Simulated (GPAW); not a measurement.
# PbS (Galena): optical spectrum from first principles

Aim: the dielectric function of PbS (Galena), and the optical constants that follow from it. The cell comes from an older database entry, whose edges can differ from later determinations, mostly by under a per cent.

Calculated with GPAW 26.7.0; DFT, LDA, plane-wave PAW (GPAW data sets), scalar-relativistic, RPA, optical limit.

The database entry behind the starting cell differs from later determinations by our own check (about 0.1 % short), so it need not match the best structure at ambient conditions.

### 1. The structure

The structure is cubic, space group Fm-3m (No. 225). The conventional cell has a = 5.931 Å, b = 5.931 Å, c = 5.931 Å, α = 90.00°, β = 90.00°, γ = 90.00°. Nearest to Pb lie 6 S at 2.97 Å. Nearest to S lie 6 Pb at 2.97 Å. Farther neighbours and most contacts between anions are not listed.

As a file:

```cif
data_structure
_symmetry_space_group_name_H-M 'Fm-3m'
_symmetry_Int_Tables_number 225
_cell_length_a 5.9315
_cell_length_b 5.9315
_cell_length_c 5.9315
_cell_angle_alpha 90.000
_cell_angle_beta 90.000
_cell_angle_gamma 90.000
_cell_volume 208.69
loop_
_atom_site_label
_atom_site_type_symbol
_atom_site_symmetry_multiplicity
_atom_site_Wyckoff_symbol
_atom_site_fract_x
_atom_site_fract_y
_atom_site_fract_z
_atom_site_occupancy
Pb1 Pb 4 a 0.00000 0.00000 0.00000 1
S1 S 4 b 0.50000 0.00000 0.00000 1
```

### 2. Ground state

The self-consistent density comes first; it also tells whether there is a gap, which decides the occupations and the need for a Drude term.

This step: DFT, LDA, plane-wave PAW (GPAW data sets), scalar-relativistic, ground state (GPAW 26.7.0).

Input file gs.py:

```python
from ase import Atoms
from ase.dft.bandgap import bandgap
from gpaw import GPAW, PW, FermiDirac

atoms = Atoms(['Pb', 'S'],
              cell=[[0.000000000000, 2.965750000000, 2.965750000000],
                    [2.965750000000, 0.000000000000, 2.965750000000],
                    [2.965750000000, 2.965750000000, 0.000000000000]],
              scaled_positions=[[0.000000000000, 0.000000000000, 0.000000000000],
                                [0.500000000000, 0.500000000000, 0.500000000000]],
              pbc=[True, True, True])
atoms.calc = GPAW(mode=PW(500), xc='LDA', kpts={'size': (7, 7, 7), 'gamma': True},
                  occupations=FermiDirac(0.05), maxiter=150, txt='gs.txt')
print('energy (eV)', atoms.get_potential_energy())
print('Fermi level (eV)', atoms.calc.get_fermi_level())
print('valence electrons', atoms.calc.get_number_of_electrons())
print('gap (eV)', bandgap(atoms.calc, output=None)[0])
print('direct gap (eV)', bandgap(atoms.calc, direct=True, output=None)[0])
atoms.calc.write('gs.gpw')
```

On the command line:

```console
$ OMP_NUM_THREADS=1 python gs.py
```

Numbers of over 12 decimals in the logs are rounded to 6 here.

Output:

```text
__  _  _
 | _ |_)|_||  |
 |__||  | ||/\| - 26.7.0

Versions:
  Python: 3.12.14
  ASE:    3.29.0
  Numpy:  2.5.5
  Scipy:  1.18.1
  Libxc:  7.0.0

Input parameters:
  mode=PW(ecut=500.0),
  kpts=MonkhorstPack(size=(7, 7, 7), gamma=True),
  maxiter=150,
  occupations=Occupations(name='fermi-dirac', width=0.05, fixmagmom=False),
  xc=XC(name='LDA')

Diagonalizing LCAO Hamiltonian
Converting LCAO to pw mode

                S

       Pb

Atoms  # Å, Bohr magnetons
|   | symbol |        x |        y |        z |    initial magnetic moments |
| 0 |     Pb | 0.000000 | 0.000000 | 0.000000 | ( 0.0000,  0.0000,  0.0000) |
| 1 |      S | 2.965750 | 2.965750 | 2.965750 | ( 0.0000,  0.0000,  0.0000) |

Unit cell  # Å
| periodic |        x |        y |        z |  lengths |    angles |
|      yes | 0.000000 | 2.965750 | 2.965750 | 4.194204 | 60.000000 |
|      yes | 2.965750 | 0.000000 | 2.965750 | 4.194204 | 60.000000 |
|      yes | 2.965750 | 2.965750 | 0.000000 | 4.194204 | 60.000000 |

Number of symmetries: 48
Symmetry operations  # r_c * U_cc + t_c -> r_c
|    | kind |            matrix            |
|  0 |  σ   |  1, 0, 0,  1, 0,-1,  1,-1, 0 |
|  1 |  C2  |  1, 0, 0,  1,-1, 0,  1, 0,-1 |
|  2 |  E   |  1, 0, 0,  0, 1, 0,  0, 0, 1 |
|  3 |  σ   |  1, 0, 0,  0, 0, 1,  0, 1, 0 |
|  4 |  C4  |  1, 0,-1,  1, 0, 0,  1,-1, 0 |
|  5 |  S6  |  1, 0,-1,  1,-1, 0,  1, 0, 0 |
|  6 |  σ   |  1, 0,-1,  0, 1,-1,  0, 0,-1 |
|  7 |  C3  |  1, 0,-1,  0, 0,-1,  0, 1,-1 |
|  8 |  S6  |  1,-1, 0,  1, 0, 0,  1, 0,-1 |
|  9 |  C4  |  1,-1, 0,  1, 0,-1,  1, 0, 0 |
| 10 |  C3  |  1,-1, 0,  0,-1, 1,  0,-1, 0 |
| 11 |  σ   |  1,-1, 0,  0,-1, 0,  0,-1, 1 |
| 12 |  σ   |  0, 1, 0,  1, 0, 0,  0, 0, 1 |
| 13 |  C4  |  0, 1, 0,  0, 1,-1, -1, 1, 0 |
| 14 |  C3  |  0, 1, 0,  0, 0, 1,  1, 0, 0 |
| 15 |  S6  |  0, 1, 0, -1, 1, 0,  0, 1,-1 |
| 16 |  C2  |  0, 1,-1,  1, 0,-1,  0, 0,-1 |
| 17 |  σ   |  0, 1,-1,  0, 1, 0, -1, 1, 0 |
| 18 |  S4  |  0, 1,-1,  0, 0,-1,  1, 0,-1 |
| 19 |  C4  |  0, 1,-1, -1, 1, 0,  0, 1, 0 |
| 20 |  C3  |  0, 0, 1,  1, 0, 0,  0, 1, 0 |
| 21 |  σ   |  0, 0, 1,  0, 1, 0,  1, 0, 0 |
| 22 |  S6  |  0, 0, 1,  0,-1, 1, -1, 0, 1 |
| 23 |  C4  |  0, 0, 1, -1, 0, 1,  0,-1, 1 |
| 24 |  S4  |  0, 0,-1,  1, 0,-1,  0, 1,-1 |
| 25 |  C3  |  0, 0,-1,  0, 1,-1,  1, 0,-1 |
| 26 |  C2  |  0, 0,-1,  0,-1, 0, -1, 0, 0 |
| 27 |  S6  |  0, 0,-1, -1, 0, 0,  0,-1, 0 |
| 28 |  S4  |  0,-1, 1,  1,-1, 0,  0,-1, 0 |
| 29 |  C4  |  0,-1, 1,  0, 0, 1, -1, 0, 1 |
| 30 |  C2  |  0,-1, 1,  0,-1, 0,  1,-1, 0 |
| 31 |  σ   |  0,-1, 1, -1, 0, 1,  0, 0, 1 |
| 32 |  C3  |  0,-1, 0,  1,-1, 0,  0,-1, 1 |
| 33 |  S6  |  0,-1, 0,  0, 0,-1, -1, 0, 0 |
| 34 |  S4  |  0,-1, 0,  0,-1, 1,  1,-1, 0 |
| 35 |  C2  |  0,-1, 0, -1, 0, 0,  0, 0,-1 |
| 36 |  C2  | -1, 1, 0,  0, 1, 0,  0, 1,-1 |
| 37 |  S6  | -1, 1, 0,  0, 1,-1,  0, 1, 0 |
| 38 |  S4  | -1, 1, 0, -1, 0, 1, -1, 0, 0 |
| 39 |  C3  | -1, 1, 0, -1, 0, 0, -1, 0, 1 |
| 40 |  S6  | -1, 0, 1,  0, 0, 1,  0,-1, 1 |
| 41 |  C2  | -1, 0, 1,  0,-1, 1,  0, 0, 1 |
| 42 |  C3  | -1, 0, 1, -1, 1, 0, -1, 0, 0 |
| 43 |  S4  | -1, 0, 1, -1, 0, 0, -1, 1, 0 |
| 44 |  C2  | -1, 0, 0,  0, 0,-1,  0,-1, 0 |
| 45 |  i   | -1, 0, 0,  0,-1, 0,  0, 0,-1 |
| 46 |  σ   | -1, 0, 0, -1, 1, 0, -1, 0, 1 |
| 47 |  C2  | -1, 0, 0, -1, 0, 1, -1, 1, 0 |

BZ-sampling:
  Number of BZ points: 343
  Number of IBZ points: 20

  Monkhorst-Pack size: [7, 7, 7]
  Monkhorst-Pack shift: [0, 0, 0]

K-points  # in reciprocal-cell coordinates
|     |                                coordinates |     weight |
|   0 | (  0.00000000,   0.00000000,   0.00000000) | 0.00291545 |
|   1 | (  0.14285714,   0.14285714,   0.00000000) | 0.01749271 |
|   2 | (  0.14285714,   0.14285714,   0.14285714) | 0.02332362 |
|   3 | (  0.28571429,   0.14285714,   0.14285714) | 0.03498542 |
|   4 | (  0.28571429,   0.28571429,   0.00000000) | 0.01749271 |
|   5 | (  0.28571429,   0.28571429,   0.14285714) | 0.06997085 |
|   6 | (  0.28571429,   0.28571429,   0.28571429) | 0.02332362 |
|   7 | (  0.42857143,  -0.28571429,  -0.28571429) | 0.03498542 |
|   8 | (  0.42857143,   0.28571429,  -0.42857143) | 0.13994169 |
|   9 | (  0.42857143,   0.28571429,  -0.28571429) | 0.06997085 |
| ... |                                            |            |
|  19 | (  0.42857143,   0.42857143,   0.42857143) | 0.02332362 |

Plane wave coefficients: 1363
Cutoff: 500.0 eV

Spin-components: 1 (collinear spins)
Bands:           13
Projectors:      11
Spin-degeneracy: 2
Datatype:        complex128

Parallelization:
  kpt:    1
  domain: 1
  band:   1

Density:
  Valence electrons: 20.0
  Components: 1
  Grid points: [24 24 24]
  Charge: 0.0  # |e|

Potential:
  Grid points: [24 24 24]

species:
  Pb:
    name:    Lead
    id:
    Z:       82.0
    valence: 14
    core:    68
    charge:  0.0  # [|e|]
    compensation charges:
      type: gauss
      rc: 0.38  # [Å]
      lmax: 2
    cutoffs:
      filter: 2.36  # [Å]
      core: 2.43  # [Å]
    projectors
    | kind |    occ | energy [eV] | rcut [Å] |
    |   6s |  2.000 |     -12.249 |    1.259 |
    |   6p |  2.000 |      -3.713 |    1.275 |
    |   5d | 10.000 |     -21.326 |    1.217 |
    |    s |        |      14.962 |    1.259 |
    |    p |        |      23.498 |    1.275 |
    |    d |        |       5.885 |    1.217 |

    Using partial waves for Pb as LCAO basis

  S:
    name:    Sulfur
    id:
    Z:       16.0
    valence: 6
    core:    10
    charge:  0.0  # [|e|]
    compensation charges:
      type: gauss
      rc: 0.24  # [Å]
      lmax: 2
    cutoffs:
      filter: 1.77  # [Å]
      core: 1.66  # [Å]
    projectors
    | kind |    occ | energy [eV] | rcut [Å] |
    |   3s |  2.000 |     -17.278 |    0.974 |
    |   3p |  4.000 |      -7.106 |    0.979 |
    |    s |        |       9.933 |    0.974 |
    |    p |        |      20.105 |    0.979 |
    |    d |        |       0.000 |    0.900 |

    Using partial waves for S as LCAO basis

Reference energy: -577795.517574  # eV

eigensolver:
  PPCG
  Converge bands: occupied
  niter=2

density mixing:
  MSR1-Mixer
  Pratt-step length: 0.05
  Maximum mixing coefficient: 0.75
  Old densities: 10
  SVD Regularization: 0.005
  Good broyden scale: 1.0
  Trust region scale: 1.0
  Backstep threshold: 4.0
  History deletion threshold: 6.0
  Fourier metric: weight=20.0, sigma=0.015

occupation numbers:
  Fermi-Dirac:
    width: 0.0500  # eV

poisson solver:
  ecut: 4000.0  # eV

xc functional:
  name: None

convergence criteria:
- Maximum [total energy] change in last 3 cyles: 0.0005 eV / valence electron
- Maximum integral of absolute [dens]ity change: 0.0001 electrons / valence electron
- Maximum integral of absolute [eigenst]ate change: 4e-08 eV^2 / valence electron
maximum number of iterations: 150

SCF iterations
|iter     |      energy | eigst |  dens |
|iter:   1||  -10.634277 | +0.00 |       |
|iter:   2||  -10.538679 | -1.64 | -1.18 |
|iter:   3||  -10.235725 | -1.47 | -1.24 |
|iter:   4||  -10.231131 | -3.44 | -1.79 |
|iter:   5||  -10.230542c| -4.50 | -2.19 |
|iter:   6||  -10.230551c| -5.55 | -3.21 |
|iter:   7||  -10.230552c| -6.77 | -3.76 |
|iter:   8||  -10.230552c| -7.76c| -4.45c|

Converged in 8 steps
SCF loop duration: 6.440 s (0.805 s/step)
Energy contributions relative to reference atoms: (reference = -577795.517574)

Energy contributions:
  Kinetic:          13.154834
  Coulomb:         -14.079130
  Zero:              0.006223
  External:          0.000000
  Xc:               -9.312475
  Entropy:          -0.000008
  Spinorbit:         0.000000
  ----------------------------
  Free energy:     -10.230556
  Extrapolated:    -10.230552

dipole moment: (-25.169527, -25.169527, -25.169527)  # |e|*Ang

Fermi level: 6.061
Eigenvalues  # (at kpt = [0.000, 0.000, 0.000])
| band index |      eig [eV] | occ [0-2] |
|          0 |       -10.803 |     2.000 |
|        ... |               |           |
|          2 |       -10.803 |     2.000 |
|          3 |       -10.801 |     2.000 |
|          4 |       -10.801 |     2.000 |
|          5 |        -7.653 |     2.000 |
|          6 |        -0.158 |     2.000 |
|          7 |         3.759 |     2.000 |
|          8 |         3.759 |     2.000 |
|          9 |         3.759 |     2.000 |
|         10 |        10.959 |     0.000 |
|         11 |        10.959 |     0.000 |
|         12 |        10.959 |     0.000 |

Gap: 0.867 eV
Transition (v -> c):
  (s=0, k=19, n=9, [0.43, 0.43, 0.43]) -> (s=0, k=19, n=10, [0.43, 0.43, 0.43])
No difference between direct/indirect transitions

--- standard output ---
energy (eV) -10.230552
Fermi level (eV) 6.061200
valence electrons 20.0
gap (eV) 0.867465
direct gap (eV) 0.867465
```

Elapsed: 8.2 s, on 1 thread of Arm Neoverse V1, shared host; peak memory 0.14 GiB.

Numbers from this step:

```
energy                 : -10.23 eV
Fermi energy           : 6.061 eV
gap on the k-mesh      : 0.8675 eV
direct gap on the mesh : 0.8675 eV
electrons              : 20
```

There is a gap, 0.87 eV on this mesh (points off the mesh can give less), so no carriers' term is needed.

### 3. Bands for the response

At the fixed density, many empty bands are solved on the mesh of the response, since the spectrum sums over them.

This step: DFT, LDA, plane-wave PAW (GPAW data sets), scalar-relativistic, bands at fixed density (GPAW 26.7.0).

Input file nscf.py:

```python
from ase.dft.bandgap import bandgap
from gpaw import GPAW, FermiDirac

calc = GPAW('gs.gpw').fixed_density(kpts={'size': (16, 16, 16), 'gamma': True}, nbands=43, convergence={'bands': 37},
                                    occupations=FermiDirac(0.001), txt='nscf.txt')
print('gap (eV)', bandgap(calc, output=None)[0])
print('direct gap (eV)', bandgap(calc, direct=True, output=None)[0])
print('top band over the Fermi level (eV)', min(calc.get_eigenvalues(kpt=k)[36] for k in range(len(calc.get_ibz_k_points()))) - calc.get_fermi_level())
calc.write('full.gpw', mode='all')
```

On the command line:

```console
$ OMP_NUM_THREADS=1 python nscf.py
```

Output:

```text
Diagonalizing LCAO Hamiltonian
Converting LCAO to pw mode
convergence criteria:
- Maximum integral of absolute [eigenst]ate change: 4e-08 eV^2 / valence electron
maximum number of iterations: 150

SCF iterations
|iter     |      energy | eigst |  dens |
|iter:   1||             | +3.63 |       |
|iter:   2||             | +2.22 |       |
|iter:   3||             | +1.32 |       |
|iter:   4||             | +0.45 |       |
|iter:   5||             | -0.21 |       |
|iter:   6||             | -0.91 |       |
|iter:   7||             | -1.55 |       |
|iter:   8||             | -2.25 |       |
|iter:   9||             | -2.93 |       |
|iter:  10||             | -3.59 |       |
|iter:  11||             | -4.19 |       |
|iter:  12||             | -4.79 |       |
|iter:  13||             | -5.29 |       |
|iter:  14||             | -5.80 |       |
|iter:  15||             | -6.29 |       |
|iter:  16||             | -6.80 |       |
|iter:  17||             | -7.30 |       |
|iter:  18||             | -7.82c|       |
SCF steps: 18
  __  _  _
 | _ |_)|_||  |
 |__||  | ||/\| - 26.7.0

Versions:
  Python: 3.12.14
  ASE:    3.29.0
  Numpy:  2.5.5
  Scipy:  1.18.1
  Libxc:  7.0.0

Input parameters:
  mode=PW(ecut=500.0),
  convergence={'bands': 37},
  gpts=array([24, 24, 24]),
  kpts=MonkhorstPack(size=(16, 16, 16), gamma=True),
  maxiter=150,
  nbands=43,
  occupations=Occupations(name='fermi-dirac', width=0.001, fixmagmom=False),
  parallel={},
  xc=XC(name='LDA')

--- standard output ---
gap (eV) 0.187017
direct gap (eV) 0.187017
top band over the Fermi level (eV) 29.012188
```

The job ended after 4.9 min (1 thread; peak memory 0.32 GiB).

Read-outs, printed or worked out from the files:

```
gap on the k-mesh      : 0.1870 eV
direct gap on the mesh : 0.1870 eV
```

(Part 1 of 2 ends here.)

[Machine, clock and banner lines and Python warnings are left out of the logs.]

[Logs are printed without paths, hosts, clocks, repeated set-up lines and the standing remarks that a program may print on its own settings, such as how far it seeks lower states.]

[Hosts, paths, dates, database ids (printed as entryN), source tags and the programs' standing remarks are cut or masked in the printed files.]
